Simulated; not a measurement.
## Charge state +1 of Si_N in GaN (P6_3mc)

One charge state (+1) of a substitutional impurity in GaN (P6_3mc), run in a cell of 72 host atoms with 1 N taken out and 1 Si put in.

Method: plane-wave PAW DFT, r2SCAN; relaxation and single points of a defect supercell at fixed charge in a uniform background.

### 1. Starting point

The cell holds 72 atoms: 36 Ga, 35 N and 1 Si. Cell: a = 9.550 Å, b = 9.550 Å, c = 10.368 Å, α = 90.0°, β = 90.0°, γ = 120.0°. It derives from GaN (space group P6_3mc). Nearest the centre at fractional (0.556, 0.444, 0.438): Si35 at 0.00 Å, Ga26 at 1.95 Å, Ga58 at 1.95 Å, Ga34 at 1.95 Å, Ga33 at 1.95 Å, N28 at 3.18 Å, N32 at 3.18 Å, N60 at 3.18 Å. The cell carries charge +1.

Structure file:

```xyz
72
Lattice="9.5498 0.0000 0.0000 -4.7749 8.2704 0.0000 0.0000 0.0000 10.3677" Properties=species:S:1:pos:R:3 pbc="T T T"
Ga    1.5916    0.9189    2.5873
Ga    0.0000    1.8379    5.1792
N     1.5916    0.9189    4.5405
N     0.0000    1.8379    1.9486
Ga    1.5916    0.9189    7.7711
Ga    0.0000    1.8379   10.3630
N     1.5916    0.9189    9.7243
N     0.0000    1.8379    7.1324
Ga    0.0000    3.6757    2.5873
Ga   -1.5916    4.5947    5.1792
N     0.0000    3.6757    4.5405
N    -1.5916    4.5947    1.9486
Ga    0.0000    3.6757    7.7711
Ga   -1.5916    4.5947   10.3630
N     0.0000    3.6757    9.7243
N    -1.5916    4.5947    7.1324
Ga   -1.5916    6.4325    2.5873
Ga   -3.1833    7.3515    5.1792
N    -1.5916    6.4325    4.5405
N    -3.1833    7.3515    1.9486
Ga   -1.5916    6.4325    7.7711
Ga   -3.1833    7.3515   10.3630
N    -1.5916    6.4325    9.7243
N    -3.1833    7.3515    7.1324
Ga    4.7749    0.9189    2.5873
Ga    3.1833    1.8379    5.1792
N     4.7749    0.9189    4.5405
N     3.1833    1.8379    1.9486
Ga    4.7749    0.9189    7.7711
Ga    3.1833    1.8379   10.3630
N     4.7749    0.9189    9.7243
N     3.1833    1.8379    7.1324
Ga    3.1833    3.6757    2.5873
Ga    1.5916    4.5947    5.1792
Si    3.1833    3.6757    4.5405
N     1.5916    4.5947    1.9486
Ga    3.1833    3.6757    7.7711
Ga    1.5916    4.5947   10.3630
N     3.1833    3.6757    9.7243
N     1.5916    4.5947    7.1324
Ga    1.5916    6.4325    2.5873
Ga    0.0000    7.3515    5.1792
N     1.5916    6.4325    4.5405
N     0.0000    7.3515    1.9486
Ga    1.5916    6.4325    7.7711
Ga    0.0000    7.3515   10.3630
N     1.5916    6.4325    9.7243
N     0.0000    7.3515    7.1324
Ga    7.9582    0.9189    2.5873
Ga    6.3665    1.8379    5.1792
N     7.9582    0.9189    4.5405
N     6.3665    1.8379    1.9486
Ga    7.9582    0.9189    7.7711
Ga    6.3665    1.8379   10.3630
N     7.9582    0.9189    9.7243
N     6.3665    1.8379    7.1324
Ga    6.3665    3.6757    2.5873
Ga    4.7749    4.5947    5.1792
N     6.3665    3.6757    4.5405
N     4.7749    4.5947    1.9486
Ga    6.3665    3.6757    7.7711
Ga    4.7749    4.5947   10.3630
N     6.3665    3.6757    9.7243
N     4.7749    4.5947    7.1324
Ga    4.7749    6.4325    2.5873
Ga    3.1833    7.3515    5.1792
N     4.7749    6.4325    4.5405
N     3.1833    7.3515    1.9486
Ga    4.7749    6.4325    7.7711
Ga    3.1833    7.3515   10.3630
N     4.7749    6.4325    9.7243
N     3.1833    7.3515    7.1324
```

The host's dielectric constants go in as inputs: (5.83, 5.83, 6.02) for the electrons alone, (10.10, 10.10, 11.19) with the ions, computed on the host (DFPT, PBEsol, on the r2SCAN cell), and a cell off the functional's own equilibrium shifts the ionic part.

The cell's shortest repeat is 9.5 Å.

### 2. Relaxing the atoms, r2SCAN

Each atom starts 0.05 Å or so off its site in a random direction: a symmetric start keeps its symmetry, and would miss off-centre moves and Jahn–Teller distortions. Forces are taken at one point at (¼, ¼, ¼). The cell holds 1 electron fewer than the neutral one, with a uniform background that keeps it neutral on the whole.

A first try with fixed occupations did not converge (60 cycles in all, 1.7 min). This run has a Fermi–Dirac width of 0.01 eV.

File qp1.relax_smeared/input.yaml:

```yaml
crystal:
  lattice:
    - [9.54981763, 0.0, 0.0]
    - [-4.77490882, 8.27038467, 0.0]
    - [0.0, 0.0, 10.36766323]
  atoms:
    - { symbol: Ga, position: [0.22222222, 0.11111111, 0.24955312] }
    - { symbol: Ga, position: [0.11111111, 0.22222222, 0.49955312] }
    - { symbol: "N", position: [0.22222222, 0.11111111, 0.43794688] }
    - { symbol: "N", position: [0.11111111, 0.22222222, 0.18794688] }
    - { symbol: Ga, position: [0.22222222, 0.11111111, 0.74955312] }
    - { symbol: Ga, position: [0.11111111, 0.22222222, 0.99955312] }
    - { symbol: "N", position: [0.22222222, 0.11111111, 0.93794688] }
    - { symbol: "N", position: [0.11111111, 0.22222222, 0.68794688] }
    - { symbol: Ga, position: [0.22222222, 0.44444444, 0.24955312] }
    - { symbol: Ga, position: [0.11111111, 0.55555556, 0.49955312] }
    - { symbol: "N", position: [0.22222222, 0.44444444, 0.43794688] }
    - { symbol: "N", position: [0.11111111, 0.55555556, 0.18794688] }
    - { symbol: Ga, position: [0.22222222, 0.44444444, 0.74955312] }
    - { symbol: Ga, position: [0.11111111, 0.55555556, 0.99955312] }
    - { symbol: "N", position: [0.22222222, 0.44444444, 0.93794688] }
    - { symbol: "N", position: [0.11111111, 0.55555556, 0.68794688] }
    - { symbol: Ga, position: [0.22222222, 0.77777778, 0.24955312] }
    - { symbol: Ga, position: [0.11111111, 0.88888889, 0.49955312] }
    - { symbol: "N", position: [0.22222222, 0.77777778, 0.43794688] }
    - { symbol: "N", position: [0.11111111, 0.88888889, 0.18794688] }
    - { symbol: Ga, position: [0.22222222, 0.77777778, 0.74955312] }
    - { symbol: Ga, position: [0.11111111, 0.88888889, 0.99955312] }
    - { symbol: "N", position: [0.22222222, 0.77777778, 0.93794688] }
    - { symbol: "N", position: [0.11111111, 0.88888889, 0.68794688] }
    - { symbol: Ga, position: [0.55555556, 0.11111111, 0.24955312] }
    - { symbol: Ga, position: [0.44444444, 0.22222222, 0.49955312] }
    - { symbol: "N", position: [0.55555556, 0.11111111, 0.43794688] }
    - { symbol: "N", position: [0.44444444, 0.22222222, 0.18794688] }
    - { symbol: Ga, position: [0.55555556, 0.11111111, 0.74955312] }
    - { symbol: Ga, position: [0.44444444, 0.22222222, 0.99955312] }
    - { symbol: "N", position: [0.55555556, 0.11111111, 0.93794688] }
    - { symbol: "N", position: [0.44444444, 0.22222222, 0.68794688] }
    - { symbol: Ga, position: [0.55555556, 0.44444444, 0.24955312] }
    - { symbol: Ga, position: [0.44444444, 0.55555556, 0.49955312] }
    - { symbol: Si, position: [0.55555556, 0.44444444, 0.43794688] }
    - { symbol: "N", position: [0.44444444, 0.55555556, 0.18794688] }
    - { symbol: Ga, position: [0.55555556, 0.44444444, 0.74955312] }
    - { symbol: Ga, position: [0.44444444, 0.55555556, 0.99955312] }
    - { symbol: "N", position: [0.55555556, 0.44444444, 0.93794688] }
    - { symbol: "N", position: [0.44444444, 0.55555556, 0.68794688] }
    - { symbol: Ga, position: [0.55555556, 0.77777778, 0.24955312] }
    - { symbol: Ga, position: [0.44444444, 0.88888889, 0.49955312] }
    - { symbol: "N", position: [0.55555556, 0.77777778, 0.43794688] }
    - { symbol: "N", position: [0.44444444, 0.88888889, 0.18794688] }
    - { symbol: Ga, position: [0.55555556, 0.77777778, 0.74955312] }
    - { symbol: Ga, position: [0.44444444, 0.88888889, 0.99955312] }
    - { symbol: "N", position: [0.55555556, 0.77777778, 0.93794688] }
    - { symbol: "N", position: [0.44444444, 0.88888889, 0.68794688] }
    - { symbol: Ga, position: [0.88888889, 0.11111111, 0.24955312] }
    - { symbol: Ga, position: [0.77777778, 0.22222222, 0.49955312] }
    - { symbol: "N", position: [0.88888889, 0.11111111, 0.43794688] }
    - { symbol: "N", position: [0.77777778, 0.22222222, 0.18794688] }
    - { symbol: Ga, position: [0.88888889, 0.11111111, 0.74955312] }
    - { symbol: Ga, position: [0.77777778, 0.22222222, 0.99955312] }
    - { symbol: "N", position: [0.88888889, 0.11111111, 0.93794688] }
    - { symbol: "N", position: [0.77777778, 0.22222222, 0.68794688] }
    - { symbol: Ga, position: [0.88888889, 0.44444444, 0.24955312] }
    - { symbol: Ga, position: [0.77777778, 0.55555556, 0.49955312] }
    - { symbol: "N", position: [0.88888889, 0.44444444, 0.43794688] }
    - { symbol: "N", position: [0.77777778, 0.55555556, 0.18794688] }
    - { symbol: Ga, position: [0.88888889, 0.44444444, 0.74955312] }
    - { symbol: Ga, position: [0.77777778, 0.55555556, 0.99955312] }
    - { symbol: "N", position: [0.88888889, 0.44444444, 0.93794688] }
    - { symbol: "N", position: [0.77777778, 0.55555556, 0.68794688] }
    - { symbol: Ga, position: [0.88888889, 0.77777778, 0.24955312] }
    - { symbol: Ga, position: [0.77777778, 0.88888889, 0.49955312] }
    - { symbol: "N", position: [0.88888889, 0.77777778, 0.43794688] }
    - { symbol: "N", position: [0.77777778, 0.88888889, 0.18794688] }
    - { symbol: Ga, position: [0.88888889, 0.77777778, 0.74955312] }
    - { symbol: Ga, position: [0.77777778, 0.88888889, 0.99955312] }
    - { symbol: "N", position: [0.88888889, 0.77777778, 0.93794688] }
    - { symbol: "N", position: [0.77777778, 0.88888889, 0.68794688] }
  host:
    repeats: [3, 3, 2]
    atoms:
      - { symbol: Ga, position: [0.66666667, 0.33333333, 0.49910624] }
      - { symbol: Ga, position: [0.33333333, 0.66666667, 0.99910624] }
      - { symbol: "N", position: [0.66666667, 0.33333333, 0.87589376] }
      - { symbol: "N", position: [0.33333333, 0.66666667, 0.37589376] }
total_charge: 1
basis:
  ecutwfc: 500
  xc_grid: 2
hamiltonian:
  xc: r2scan
  pseudopotentials: { kind: paw, paw: { folder: soft_1 } }
kpoints:
  mp_grid: { grid: [1, 1, 1], shift: [0.25, 0.25, 0.25] }
scf:
  occupations: { method: fermi_dirac, width: 0.01 }
  max_iter: 60
output:
  forces: true
  charged_corrections:
    epsilon: [5.83, 5.83, 6.02]
    static_epsilon: [10.1, 10.1, 11.19]
    defect_position: [0.555556, 0.444444, 0.437947]
relax:
  f_tol: 0.02
  max_steps: 80
  random_displacement: { amplitude: 0.05, seed: 6164 }
checkpoint:
  write: "../qp1.relax_smeared.run"
  compress: false
  write_wavefunctions: true
  write_every: 100000
```

Run with:

```bash
dft run input.yaml --threads 4 --pin off --max-ram 15073MiB --backend cpu --events-out ev --progress --plain --runs-dir out
```

Numbers of over 12 decimals in the logs are rounded to 6 here.

Output:

```text
[... repeated set-up lines and file paths are left out, and long positions are rounded to six places ...]
Engine: dft, x86_64-unknown-linux-gnu
Pseudopotentials: kind: paw
Pseudopotential: Ga, paw, valence charge 13, recommended cutoff 500 eV (meta_gga), soft_1/Ga.paw
Pseudopotential: N, paw, valence charge 5, recommended cutoff 500 eV (meta_gga), soft_1/N.paw
Pseudopotential: Si, paw, valence charge 4, recommended cutoff 500 eV (meta_gga), soft_1/Si.paw
Functional definition: r2SCAN
  parameter k0 = 0.174
  parameter k1 = 0.065
  parameter a1 = 4.9479
  exchange = r2scan_x(k0 = k0, k1 = k1, a1 = a1)
  correlation = r2scan_c
Crystal: 72 atoms, lattice volume = 818.845 Å³
Basis set: ecut = 500 eV, 20899 PW (Γ), exchange–correlation on 144×144×160 points (8 copies of the dense FFT grid, shifted against one another)
Bands: 395, of which v1, the nominal top of the filled ones, is band 323 counted from 1 (322 counted from 0)
Symmetry: 1 space group operations
k-points: 1
Non-local potential: Ga, projectors of the file, l = 0: 2, l = 1: 2, l = 2: 3, l = 3: 1
Non-local potential: N, projectors of the file, l = 0: 2, l = 1: 2, l = 2: 1
Non-local potential: Si, projectors of the file, l = 0: 2, l = 1: 2, l = 2: 1
PAW form: soft (Blöchl's): semilocal exchange-correlation on the pseudo side does not see the compensation charge
PAW frozen core: Ga, regenerated for the run's functional (the file was generated under x = pbe(κ = 0.804, μ = 0.219515), c = pbe(β = 0.066725))
PAW frozen core: N, regenerated for the run's functional (the file was generated under x = pbe(κ = 0.804, μ = 0.219515), c = pbe(β = 0.066725))
PAW frozen core: Si, regenerated for the run's functional (the file was generated under x = pbe(κ = 0.804, μ = 0.219515), c = pbe(β = 0.066725))
PAW one-centre angular grid: Ga, 590 points (default); XC on 160 Gauss nodes
PAW one-centre angular grid: N, 302 points (default); XC on 160 Gauss nodes
PAW one-centre angular grid: Si, 302 points (default); XC on 160 Gauss nodes
Initial density: superposition of atomic densities (chi_scale 0.1, normalization cell, long waves kept (reshape's long-wave potential 0.35 eV rms))
Initial wavefunctions: pseudopotential atomic-orbital guess
Functional: x = r2scan, c = r2scan; τ floored in thin density (d = 2e-4 eV/Å³)
SCF iter   1: F=—  HF=-150622.699709 eV  |F-HF|=—  |Δ(HF+E_count)|=         —  Δρ=1.16e-1  dr2=9.63e1  dr2_τ=9.10e0  ethr=3.10e-3  ⟨swp⟩=7.0  Hψ=1608  notcnv=0
preconditioner: auto → Resta (q_TF=auto, 2.623 Å⁻¹)  ε∞=4.4  [insulator: Δε(μ)=0.047 eV  Ē_g=17.855 eV  σ=0.010 eV  W_gap=0.82  n_scr=236 (ndim 8)  ℏωp=33.0 eV  f_vac=0.000  D(μ)=32.13/eV (n_scr^D=242)  ε∞_Penn≈4.4]
SCF iter   2: F=—  HF=-150602.761886 eV  |F-HF|=—  |Δ(HF+E_count)|=    1.99e1  Δρ=5.27e-2  dr2=1.48e1  dr2_τ=1.09e0  ethr=3.10e-3  ⟨swp⟩=3.0  Hψ=796  notcnv=0  defer=62
SCF iter   3: F=—  HF=-150603.368155 eV  |F-HF|=—  |Δ(HF+E_count)|=   6.06e-1  Δρ=2.02e-2  dr2=3.36e0  dr2_τ=2.67e-1  ethr=2.29e-3  ⟨swp⟩=3.0  Hψ=636  notcnv=0  defer=62
SCF iter   4: F=—  HF=-150603.593267 eV  |F-HF|=—  |Δ(HF+E_count)|=   2.25e-1  Δρ=1.42e-2  dr2=2.77e0  dr2_τ=1.81e-1  ethr=5.21e-4  ⟨swp⟩=2.0  Hψ=754  notcnv=0  defer=65
SCF iter   5: F=—  HF=-150603.159099 eV  |F-HF|=—  |Δ(HF+E_count)|=   4.34e-1  Δρ=6.33e-3  dr2=5.16e-1  dr2_τ=9.15e-3  ethr=4.28e-4  ⟨swp⟩=3.0  Hψ=450  notcnv=0  defer=65
SCF iter   6: F=—  HF=-150603.311189 eV  |F-HF|=—  |Δ(HF+E_count)|=   1.52e-1  Δρ=1.02e-2  dr2=1.67e0  dr2_τ=2.85e-2  ethr=7.99e-5  ⟨swp⟩=4.0  Hψ=632  notcnv=0  defer=65  recentre
SCF iter   7: F=—  HF=-150603.171057 eV  |F-HF|=—  |Δ(HF+E_count)|=   1.40e-1  Δρ=1.95e-3  dr2=3.45e-2  dr2_τ=2.11e-3  ethr=7.99e-5  ⟨swp⟩=4.0  Hψ=451  notcnv=0  defer=65
SCF iter   8: F=—  HF=-150603.176186 eV  |F-HF|=—  |Δ(HF+E_count)|=   5.13e-3  Δρ=2.43e-3  dr2=6.79e-2  dr2_τ=2.62e-3  ethr=5.35e-6  ⟨swp⟩=2.0  Hψ=749  notcnv=0  defer=65
SCF iter   9: F=—  HF=-150603.173484 eV  |F-HF|=—  |Δ(HF+E_count)|=   2.70e-3  Δρ=1.24e-3  dr2=2.19e-2  dr2_τ=9.08e-4  ethr=5.35e-6  ⟨swp⟩=3.0  Hψ=446  notcnv=0  defer=65
SCF iter  10: F=—  HF=-150603.172569 eV  |F-HF|=—  |Δ(HF+E_count)|=   9.16e-4  Δρ=3.08e-4  dr2=1.22e-3  dr2_τ=6.65e-5  ethr=3.40e-6  ⟨swp⟩=1.0  Hψ=330  notcnv=0  defer=65
SCF iter  11: F=—  HF=-150603.173067 eV  |F-HF|=—  |Δ(HF+E_count)|=   4.98e-4  Δρ=1.35e-4  dr2=2.50e-4  dr2_τ=9.89e-6  ethr=1.88e-7  ⟨swp⟩=2.0  Hψ=439  notcnv=0  defer=65
SCF iter  12: F=—  HF=-150603.173084 eV  |F-HF|=—  |Δ(HF+E_count)|=   1.67e-5  Δρ=5.23e-5  dr2=2.77e-5  dr2_τ=1.19e-6  ethr=3.88e-8  ⟨swp⟩=1.0  Hψ=330  notcnv=0  defer=65
SCF iter  13: F=-150603.173086 eV  HF=-150603.173088 eV  |F-HF|=1.78e-6  |Δ(HF+E_count)|=   4.37e-6  Δρ=1.58e-5  dr2=3.02e-6  dr2_τ=1.08e-7  ethr=1.55e-9  ⟨swp⟩=4.0  Hψ=1059  notcnv=0
SCF 1 converged in 13 iterations: F = -150603.173086 eV  dr2 = 3.02e-6
  greatest PAW one-centre occupation: 0.994 electrons in one spin orbital (limit 2), on the Ga atom at site 17 (counted from 0), in its partial waves of l = 2
relax step   1: F+E_penalty+E_count = -150603.17308609 eV  Δ(F+E_penalty+E_count) = +0.000e0 eV  max|allowed force component| = 1.043e1 eV/Å  Δτ_max = 0.0000 Å  (13 SCF iters, dr2 threshold 1.00e-5 eV, accepted)
[...]
relax step   5: F+E_penalty+E_count = -150609.90954584 eV  Δ(F+E_penalty+E_count) = -1.527e-1 eV  max|allowed force component| = 1.694e-1 eV/Å  Δτ_max = 0.0988 Å  (6 SCF iters, dr2 threshold 4.84e-5 eV, accepted)
relax step   6: F+E_penalty+E_count = -150609.91639153 eV  Δ(F+E_penalty+E_count) = -6.846e-3 eV  max|allowed force component| = 4.941e-2 eV/Å  Δτ_max = 0.0215 Å  (7 SCF iters, dr2 threshold 1.79e-6 eV, accepted)
relax step   7: F+E_penalty+E_count = -150609.91738848 eV  Δ(F+E_penalty+E_count) = -9.969e-4 eV  max|allowed force component| = 3.471e-2 eV/Å  Δτ_max = 0.0074 Å  (7 SCF iters, accepted)
relax step   8: F+E_penalty+E_count = -150609.91769263 eV  Δ(F+E_penalty+E_count) = -3.042e-4 eV  max|allowed force component| = 3.073e-2 eV/Å  Δτ_max = 0.0041 Å  (7 SCF iters, accepted)
relax step   9: F+E_penalty+E_count = -150609.91796153 eV  Δ(F+E_penalty+E_count) = -2.689e-4 eV  max|allowed force component| = 1.865e-2 eV/Å  Δτ_max = 0.0045 Å  (6 SCF iters, dr2 threshold 4.66e-7 eV, accepted)
[...]
relax step  10: F+E_penalty+E_count = -150609.91796164 eV  Δ(F+E_penalty+E_count) = -1.144e-7 eV  max|allowed force component| = 1.843e-2 eV/Å  Δτ_max = 0.0000 Å  (2 SCF iters, accepted)
NSCF: frozen V_eff on 1 k-points
the band table was solved once a step of the walk had ended and its energy, with any forces and stress, was formed, with the checks that follow a solve (1337 applications of the Hamiltonian). They found nothing against the state; [...]
iter 1 solved again at ethr=9.82e-12 eV; its pass at ethr=3.10e-3 eV (dr2=6.34e-8 eV) is discarded
SCF iter   1: F=—  HF=-150609.917962 eV  |F-HF|=—  |Δ(HF+E_count)|=         —  Δρ=2.90e-6  dr2=6.35e-8  dr2_τ=7.73e-9  ethr=9.82e-12  ⟨swp⟩=1.0  Hψ=1099  notcnv=0
SCF iter   2: F=-150609.917962 eV  HF=-150609.917962 eV  |F-HF|=7.16e-9  |Δ(HF+E_count)|=   1.14e-8  Δρ=1.72e-6  dr2=2.42e-8  dr2_τ=1.24e-9  ethr=9.82e-12  ⟨swp⟩=3.0  Hψ=1041  notcnv=0
SCF 11 converged in 2 iterations: F = -150609.917962 eV  dr2 = 2.42e-8
NSCF: frozen V_eff on 1 k-points
the band table was solved once a step of the walk had ended and its energy, with any forces and stress, was formed, with the checks that follow a solve (1118 applications of the Hamiltonian). They found nothing against the state; [...]
SCF converged after 2 iterations
Free energy (F): -150609.917962 eV
Harris-Foulkes:  -150609.917962 eV  (|F-HF|=7.16e-9)
Internal energy: -150609.917962 eV  (E = F + TS)
E sigma→0 (E₀):  -150609.917962 eV
Entropy (-TS):   -0.000000 eV (-0.000 meV/atom)
Fermi energy:    10.233638 eV
--- Per-component energies (eV) ---
  E_band       = -470.852597
  E_kinetic    = 8572.946591
  E_local      = -51363.778074  (includes V_loc(G=0)·N_el)
  E_nonlocal   = -1924.030430
  E_hartree    = 32609.238463
  E_xc         = -4164.152527
  E_vxc        = -5007.420328  (∫ρ·V_xc dr)
  E_paw        = -77469.508199  (= ΣΔE_a)
  E_vpaw       = -16238.891501  (= ΣTr[D̂ρ^β])
  E_aug_tail   = 0.000941  (compensation charges beyond the density's cutoff)
  E_vtau       = 271.842936  (kinetic-family band-sum trace: ∫τ·v_τ [+ j·A + Jᵃ·Aᵃ] dr)
  E_ewald      = -56846.013174
  E_core_change = -24.621553  (= ΣΔE_core)
  E_smearing   = -0.000000  (= −TS)
  E_closure    = -0.000000  (closes the sum)
  E_deformation_potential = 18.266521  (in the stress; not in F)
  Σ components = -150609.917962   (vs F -150609.917962, Δ=0.00e0)
--- Forces (eV/Å), atoms counted from 1 ---
  atom   1  Ga    -0.00335692    -0.00301934    -0.00123341
  atom   2  Ga    -0.00360351     0.00039575    -0.00352978
  [... 23 atoms left out ...]
  atom  26  Ga    -0.00885339     0.00288862    -0.00201875
  [... 1 atom left out ...]
  atom  28  N     -0.00050222     0.00220586     0.00476352
  [... 3 atoms left out ...]
  atom  32  N      0.00049723     0.00740312    -0.00446144
  atom  33  Ga     0.00508628    -0.00815461    -0.00412353
  atom  34  Ga     0.01858763    -0.01360223     0.00216027
  atom  35  Si    -0.00298969     0.00350174     0.00301052
  atom  36  N      0.00380875     0.00069500     0.00835717
  [... 21 atoms left out ...]
  atom  58  Ga    -0.00419775     0.00171587    -0.00155343
  [... 1 atom left out ...]
  atom  60  N      0.00223801     0.00544740     0.00154650
  [... 3 atoms left out ...]
  atom  64  N     -0.00311747    -0.00212681    -0.00592870
  [... 8 atoms left out ...]
  max |Σ_I F_I| component: 5.43e-3 eV/Å
--- Charged-cell corrections in eV (Makov–Payne, q = +1.000 e, ε = [10.100, 10.100, 11.190]) ---
  F (periodic)     = -150609.917962  (uncorrected; the corrections below are reported, never added to it)
  E_corr1          = +0.209877  (monopole, q²α_M/2ε̄L, of the cell on which ε is isotropic)
  F Makov-Payne    = -150609.708085  (F + E_corr1; no measured alignment; for a localised charge, not one spread in a band: unchecked)
  no potential alignment in this run, which stands beside a crystal: run the host's input off dft write-host-input, and read the two finished runs by dft place-levels (neither reads a slab, a wire or a sheet, whose cell leaves a vacuum)
--- Band table (eV) ---
  k-point 0: bands = ["-7.0907", "-6.8954", "-6.8708", "-6.7759", [... 387 left out ...] "18.8193", "18.8578", "18.8912", "18.9757"]
--- Relaxed structure (10 steps of the walk, 10 accepted, 0 SCFs on fresh bases) ---
  F+E_penalty+E_count = -150609.91796164 eV   max|allowed force component| = 1.843e-2 eV/Å
  atoms:
    - { symbol: Ga, position: [0.222497, 0.108976, 0.247201] }
    - { symbol: Ga, position: [0.107663, 0.220495, 0.500142] }
    [... 23 atoms left out ...]
    - { symbol: Ga, position: [0.418246, 0.191491, 0.508295] }
    [... 1 atom left out ...]
    - { symbol: N, position: [0.439581, 0.209913, 0.175515] }
    [... 3 atoms left out ...]
    - { symbol: N, position: [0.440720, 0.216559, 0.693107] }
    - { symbol: Ga, position: [0.562456, 0.436654, 0.214400] }
    - { symbol: Ga, position: [0.427347, 0.571184, 0.521048] }
    - { symbol: Si, position: [0.553700, 0.445523, 0.429399] }
    - { symbol: N, position: [0.445327, 0.553868, 0.184168] }
    [... 21 atoms left out ...]
    - { symbol: Ga, position: [0.807507, 0.580626, 0.508249] }
    [... 1 atom left out ...]
    - { symbol: N, position: [0.789085, 0.559400, 0.175482] }
    [... 3 atoms left out ...]
    - { symbol: N, position: [0.782628, 0.558536, 0.693242] }
    [... 8 atoms left out ...]
```

It took 4.6 min on 4 threads of Intel Xeon 6975P-C (Granite Rapids), shared host; peak memory 2.9 GiB.

(Part 1 of 2 ends here.)

[Logs are printed without paths, hosts, clocks, repeated set-up lines and the standing remarks that a program may print on its own settings, such as how far it seeks lower states.]

[Hosts, paths, dates, database ids (printed as entryN), source tags and the programs' standing remarks are cut or masked in the printed files.]

[A defect's name tells the site on which it was built; relaxed atoms can leave that site.]

[For some hosts the program warned that the k-mesh of the response run may be too coarse for force constants and the static dielectric constant; such warnings are not shown here.]
